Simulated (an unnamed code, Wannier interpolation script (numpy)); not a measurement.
**YRh: Hall response at cheaper and tighter settings**

Cheaper and tighter settings are run for YRh. Which results move, and what do they cost?

Program: the unnamed code. Level of theory: LDA, plane waves, spinors with spin–orbit coupling; Wannier interpolation. Results are calculated unless marked as measured.

Report form: the programs' logs are mostly left out.

## Step 1: The starting structure

Symmetry: Pm-3m, No. 221, cubic system. Conventional cell: a = 3.407 Å, b = 3.407 Å, c = 3.407 Å, α = 90.00°, β = 90.00°, γ = 90.00°. Nearest to Y lie 8 Rh at 2.95 Å. Rh has 8 Y at 2.95 Å nearest. Farther neighbours are not listed.

The cell is taken from the Crystallography Open Database. 

## Step 2: SCF on spinors, the unnamed code

A spin Hall current needs spin–orbit coupling here, so the states are spinors from the start. The run fixes the density and the energy scale for the windows of the Wannier step. A path through the zone is solved too, as a test for the model.

Input file input.yaml:

```yaml
crystal:
  lattice:
    - [3.407, 0.0, 0.0]
    - [0.0, 3.407, 0.0]
    - [0.0, 0.0, 3.407]
  atoms:
    - { symbol: "Y", position: [0.5, 0.5, 0.5] }
    - { symbol: Rh, position: [0.0, 0.0, 0.0] }
kpoints:
  mp_grid: { grid: [5, 5, 5] }
  band_path:
    path:
      - [0.0, 0.0, 0.0]
      - [0.0, 0.5, 0.0]
      - [0.5, 0.5, 0.0]
      - [0.0, 0.0, 0.0]
      - [0.5, 0.5, 0.5]
      - [0.0, 0.5, 0.0]
    npoints: 15
scf:
  occupations: { method: fermi_dirac, width: 0.05 }
  n_extra_bands: 26
  max_iter: 120
hamiltonian:
  xc: lda
magnetization:
  noncollinear: true
  spin_orbit: true
output:
  write_bands: true
  eigenvalues: true
checkpoint:
  write: ck
```

The run is started by

```sh
$ dft run input.yaml --threads 4 --pin off --max-ram 9216MiB --backend cpu --events-out ev --progress --plain --runs-dir out
```

The job ended after 2 s (4 threads of AMD EPYC 9R45 (Zen 5), shared host; peak memory 0.57 GiB).

Read from the output:

* Fermi energy: 15.28 eV

The run, held to time reversal, converged; its Fermi energy lies at 15.28 eV on this program's zero.

## Step 3: Overlaps and projections

The dense sums are done on a tight-binding model made from this coarse mesh. The frozen window covers the Fermi energy, where the model has to be best; the outer window reaches high to give the trial orbitals states to project on.

Trial orbitals: Y 5s, Y 5p, Y 4d, Rh 5s, Rh 5p and Rh 4d (36 spinor functions). The windows are counted from the Fermi energy of the run before: outer to 34.0 eV above it, frozen to 2.0 eV.

input.yaml, the sections that differ from step 2:

```yaml
kpoints:
  mp_grid: { grid: [5, 5, 5] }
checkpoint:
  read: ck
output:
  wannier:
    kmesh: [3, 3, 3]
    projections:
      - { species: "Y", l: s, shell: 5 }
      - { species: "Y", l: p, shell: 5 }
      - { species: "Y", l: d, shell: 4 }
      - { species: Rh, l: s, shell: 5 }
      - { species: Rh, l: p, shell: 5 }
      - { species: Rh, l: d, shell: 4 }
    seedname: w
    disentanglement: { window: [9.28, 49.3], frozen_window: [9.28, 17.28] }
# crystal, scf, hamiltonian, magnetization: as in step 2
```

Run time: 1.7 s. Hardware: 4 threads; peak memory 0.56 GiB; 4.4 s of CPU time.

The run wrote the overlaps, projections and energies for the next step.

## Step 4: Sums over the zone

Now the model is summed over the zone. Several meshes show the convergence; the finer ones use the symmetry of the state to skip equivalent points.

A script picks the subspace from the projections, lowers the spread by a short descent, and takes spin and orbital operators from the orthonormalised projections. Pairs of states closer than 0.02 eV are damped in the spin and orbital sums (the key broadening serves the optics alone). Meshes are rounded to multiples of the Wannier mesh, and the results are averaged over the point group, which imposes its zeros and equalities. The tops of the windows are set anew from the energies on the Wannier mesh. 

Input file berry.in:

```
seed = w
model = projections
fermi_energy = 15.27733
temperature = 300
threads = 4
electrons = 12
meshes = 24 24 24  48 48 48  75 75 75
reduce_mesh = true
outer_window = 9.28 48.52
frozen_window = 9.28 17.28
subspace_iterations = 15
spread_steps = 150
start = atomic
broadening = 0.2
bands_file = bands.tsv
path = 0 0 0  0 0.5 0  0.5 0.5 0  0 0 0  0.5 0.5 0.5  0 0.5 0
check_window = 1.5
```

The run is started by

```sh
$ python berry.py berry.in
```

The job ended after 14 s (4 threads; peak memory 0.23 GiB).

The model misses the run's bands near the Fermi energy by more than 50 meV r.m.s. or 400 meV, so its sums are not taken as properties.

Numbers from this step:

| Property | Result |
| --- | --- |
| least singular value of the projections | 0.04476 |
| miss along the path near the Fermi energy, r.m.s. | 0.1791 eV |
| miss along the path near the Fermi energy, largest | 0.6211 eV |

## Step 5: Self-consistent run, the unnamed code

The chain is run anew with the self-consistent mesh, the Wannier mesh and the top of the frozen window raised together, so their effects aren't told apart.

input.yaml, the sections that differ from step 3:

```yaml
kpoints:
  mp_grid: { grid: [6, 6, 6] }
  band_path:
    path:
      - [0.0, 0.0, 0.0]
      - [0.0, 0.5, 0.0]
      - [0.5, 0.5, 0.0]
      - [0.0, 0.0, 0.0]
      - [0.5, 0.5, 0.5]
      - [0.0, 0.5, 0.0]
    npoints: 15
output:
  write_bands: true
  eigenvalues: true
checkpoint:
  write: ck
# crystal, scf, hamiltonian, magnetization: as in step 3
```

The run is started by

```sh
$ dft run input.yaml --threads 4 --pin off --max-ram 9216MiB --backend cpu --events-out ev --progress --plain --runs-dir out
```

The job ended after 2.1 s (4 threads; peak memory 0.57 GiB; 7.6 s of CPU time).

Read from the output:

```
Fermi energy : 15.35 eV
```

The run, held to time reversal, converged; its Fermi energy lies at 15.35 eV on this program's zero.

Against the run before, the free energy moves by 89 meV an atom.

## Step 6: The Wannier set

The Wannier step is made anew for this run.

Trial orbitals: Y 5s, Y 5p, Y 4d, Rh 5s, Rh 5p and Rh 4d (36 spinor functions). The windows are counted from the Fermi energy of the run before: outer to 34.0 eV above it, frozen to 3.0 eV.

input.yaml, the sections that differ from step 5:

```yaml
kpoints:
  mp_grid: { grid: [6, 6, 6] }
checkpoint:
  read: ck
output:
  wannier:
    kmesh: [4, 4, 4]
    projections:
      - { species: "Y", l: s, shell: 5 }
      - { species: "Y", l: p, shell: 5 }
      - { species: "Y", l: d, shell: 4 }
      - { species: Rh, l: s, shell: 5 }
      - { species: Rh, l: p, shell: 5 }
      - { species: Rh, l: d, shell: 4 }
    seedname: w
    disentanglement: { window: [9.28, 49.37], frozen_window: [9.28, 18.35] }
# crystal, scf, hamiltonian, magnetization: as in step 5
```

The job ended after 5.1 s (4 threads; peak memory 0.77 GiB).

The run warns that some states missed the solver's threshold; the test on the path below shows whether that reached the model.

The run wrote the overlaps, projections and energies for the next step.

## Step 7: Berry-phase sums

The script again builds its own model from the overlaps and sums it.

Input file berry.in:

```
seed = w
model = projections
fermi_energy = 15.35131
temperature = 300
threads = 4
electrons = 12
meshes = 24 24 24  48 48 48  72 72 72
reduce_mesh = true
outer_window = 9.28 47.94
frozen_window = 9.28 18.35
subspace_iterations = 15
spread_steps = 150
start = atomic
l_leaves_out = 2 5  # p shells of the metals
broadening = 0.1
bands_file = bands.tsv
path = 0 0 0  0 0.5 0  0.5 0.5 0  0 0 0  0.5 0.5 0.5  0 0.5 0
check_window = 1.5
```

The run is started by

```sh
$ python berry.py berry.in
```

Elapsed: 16 s, on 4 threads; peak memory 0.34 GiB; 52 s of CPU time.

Counting electrons on the dense mesh moves the Fermi energy by -35 meV from the typed one; the mesh and smearing of the self-consistent run and the miss of the model all enter. All sums of the script use the moved value.

The model follows the run's bands within 1.5 eV of the Fermi energy to 24 meV r.m.s. and 134 meV at worst, inside the 50 and 400 meV that were set as limits.

On the meshes from coarse to fine the spin Hall component z:xy at 300 K reads 1240, 1533 and 1258 (hbar/e) S/cm. The last step changes it by about 22 %, so the sum is not converged.

## Step 8: Self-consistent run, the unnamed code

input.yaml, the sections that differ from step 6:

```yaml
kpoints:
  mp_grid: { grid: [8, 8, 8] }
  band_path:
    path:
      - [0.0, 0.0, 0.0]
      - [0.0, 0.5, 0.0]
      - [0.5, 0.5, 0.0]
      - [0.0, 0.0, 0.0]
      - [0.5, 0.5, 0.5]
      - [0.0, 0.5, 0.0]
    npoints: 15
output:
  write_bands: true
  eigenvalues: true
checkpoint:
  write: ck
# crystal, scf, hamiltonian, magnetization: as in step 6
```

The run is started by

```sh
$ dft run input.yaml --threads 4 --pin off --max-ram 9216MiB --backend cpu --events-out ev --progress --plain --runs-dir out
```

Wall time 2.5 s (4 threads); peak memory 0.6 GiB.

Numbers from this step:

```yaml
fermi_energy: 15.30 eV
```

The run, held to time reversal, converged; its Fermi energy lies at 15.30 eV on this program's zero.

Against the run before, the free energy moves by -19 meV an atom.

## Step 9: Overlaps and projections

Trial orbitals: Y 5s, Y 5p, Y 4d, Rh 5s, Rh 5p and Rh 4d (36 spinor functions). The windows are counted from the Fermi energy of the run before: outer to 34.0 eV above it, frozen to 4.0 eV.

input.yaml, the sections that differ from step 8:

```yaml
kpoints:
  mp_grid: { grid: [8, 8, 8] }
checkpoint:
  read: ck
output:
  wannier:
    kmesh: [5, 5, 5]
    projections:
      - { species: "Y", l: s, shell: 5 }
      - { species: "Y", l: p, shell: 5 }
      - { species: "Y", l: d, shell: 4 }
      - { species: Rh, l: s, shell: 5 }
      - { species: Rh, l: p, shell: 5 }
      - { species: Rh, l: d, shell: 4 }
    seedname: w
    disentanglement:
      window: [9.28, 49.32]
      frozen_window: [9.28, 19.3]
      conv_tol: 1.0e-07
      mix: 0.5
    minimise: true
    conv_tol: 1.0e-05
    max_iter: 1500
    write_tb: true
# crystal, scf, hamiltonian, magnetization: as in step 8
```

Wall time 7.8 s (4 threads); peak memory 0.79 GiB; 21 s of CPU time.

This step gave:

```
gauge-invariant spread                         : 38.04 Å²
total spread                                   : 45.60 Å²
line searches of the spread                    : 37
subspace iterations                            : 164
mean miss of frozen states between mesh points : 0.002823 eV
```

## Step 10: Interpolation on dense meshes

Input file berry.in:

```
seed = w
model = projections
fermi_energy = 15.30172
temperature = 300
threads = 4
electrons = 12
meshes = 25 25 25  50 50 50  75 75 75
reduce_mesh = true
outer_window = 9.28 48.20
frozen_window = 9.28 19.30
subspace_iterations = 15
spread_steps = 150
start = atomic
broadening = 0.1
bands_file = bands.tsv
path = 0 0 0  0 0.5 0  0.5 0.5 0  0 0 0  0.5 0.5 0.5  0 0.5 0
check_window = 1.5
```

The run is started by

```sh
$ python berry.py berry.in
```

Run time: 30 s. Hardware: 4 threads; peak memory 0.58 GiB; 76 s of CPU time.

The model follows the run's bands within 1.5 eV of the Fermi energy to 15 meV r.m.s. and 50 meV at worst, inside the 50 and 400 meV that were set as limits.

On the meshes from coarse to fine the spin Hall component z:xy at 300 K reads 1299, 1537 and 858 (hbar/e) S/cm. The last step changes it by about 79 %, so the sum is not converged.

## Step 11: Side by side

```
                             run  spin Hall conductivity ((hbar/e) S/cm)  miss along the path near the Fermi energy, r.m.s. (eV)  core-minutes
420 eV, SCF 6×6×6, Wannier 4×4×4                                    1258                                                  0.0236           1.5
420 eV, SCF 8×8×8, Wannier 5×5×5                                     858                                                  0.0154           2.7
```

The runs together, line z:xy. The spin Hall conductivity, z:xy by shift of the Fermi energy, zero at the neutral filling; values in (hbar/e) S/cm:

| shift of the Fermi energy (eV) | 420 eV, SCF 6×6×6, Wannier 4×4×4 | 420 eV, SCF 8×8×8, Wannier 5×5×5 |
| --- | --- | --- |
| -1.50 | 593 | 594 |
| -1.40 | 334 | 368 |
| -1.30 | 152 | 168 |
| -1.20 | 94.9 | 107 |
| -1.10 | 67.4 | 76.3 |
| -1.00 | 44.7 | 50.9 |
| -0.90 | 75.3 | 64.6 |
| -0.80 | 110 | 111 |
| -0.65 | 175 | 175 |
| -0.55 | 187 | 178 |
| -0.45 | 174 | 181 |
| -0.35 | 210 | 228 |
| -0.25 | 315 | 326 |
| -0.15 | 564 | 488 |
| -0.05 | 1040 | 750 |
| 0.00 | 1258 | 858 |
| 0.05 | 1171 | 832 |
| 0.15 | 562 | 514 |
| 0.25 | 335 | 328 |
| 0.35 | 241 | 241 |
| 0.45 | 206 | 211 |
| 0.55 | 187 | 199 |
| 0.65 | 179 | 197 |
| 0.80 | 180 | 202 |
| 0.90 | 187 | 204 |
| 1.00 | 189 | 204 |
| 1.10 | 180 | 201 |
| 1.20 | 163 | 192 |
| 1.30 | 148 | 172 |
| 1.40 | 134 | 138 |
| 1.50 | 121 | 104 |

## Step 12: Summary of results

* spin Hall conductivity z:xy, 420 eV, SCF 6×6×6, Wannier 4×4×4: 1258 (hbar/e) S/cm, in doubt
* spin Hall conductivity z:xy, 420 eV, SCF 8×8×8, Wannier 5×5×5: 858 (hbar/e) S/cm, in doubt

In words: Runs whose values don't stand are left out. From the first to the last of the runs compared the spin Hall conductivity goes from 1258 to 858 (hbar/e) S/cm, at 1.8 times the cost; the last two runs differ by about 400, less than the last mesh step of their own sums (679), so at the Fermi energy no effect of these settings is shown. In doubt for 420 eV, SCF 6×6×6, Wannier 4×4×4: the spin Hall value (not converged in the mesh). In doubt for 420 eV, SCF 8×8×8, Wannier 5×5×5: the spin Hall value (not converged in the mesh; on the coarsest mesh the averaging over the point group removed a part that isn't small against it). The key l_leaves_out is set in some of the runs alone, so the orbital Hall values in their logs rest on different operators. Some of the Wannier steps also ran the program's own minimisation, which adds to their cost and isn't used in the sums. Only the intrinsic part is computed; wherever there are carriers, scattering adds side-jump and skew parts of either sign.

[Logs and program files are shortened in this print: banners, set-up blocks, solver, clock and traceback lines can be left out without a mark of their own.]

[Logs are printed without paths, hosts, clocks, repeated set-up lines and the standing remarks that a program may print on its own settings, such as how far it seeks lower states.]

[Hosts, paths, dates, database ids (printed as entryN), source tags and the programs' standing remarks are cut or masked in the printed files.]

[Where a cell is said to come from a database of computed structures, the database is the Materials Project.]

[Lattice constants of own cells that a recipe calls measured were typed without a cited source.]
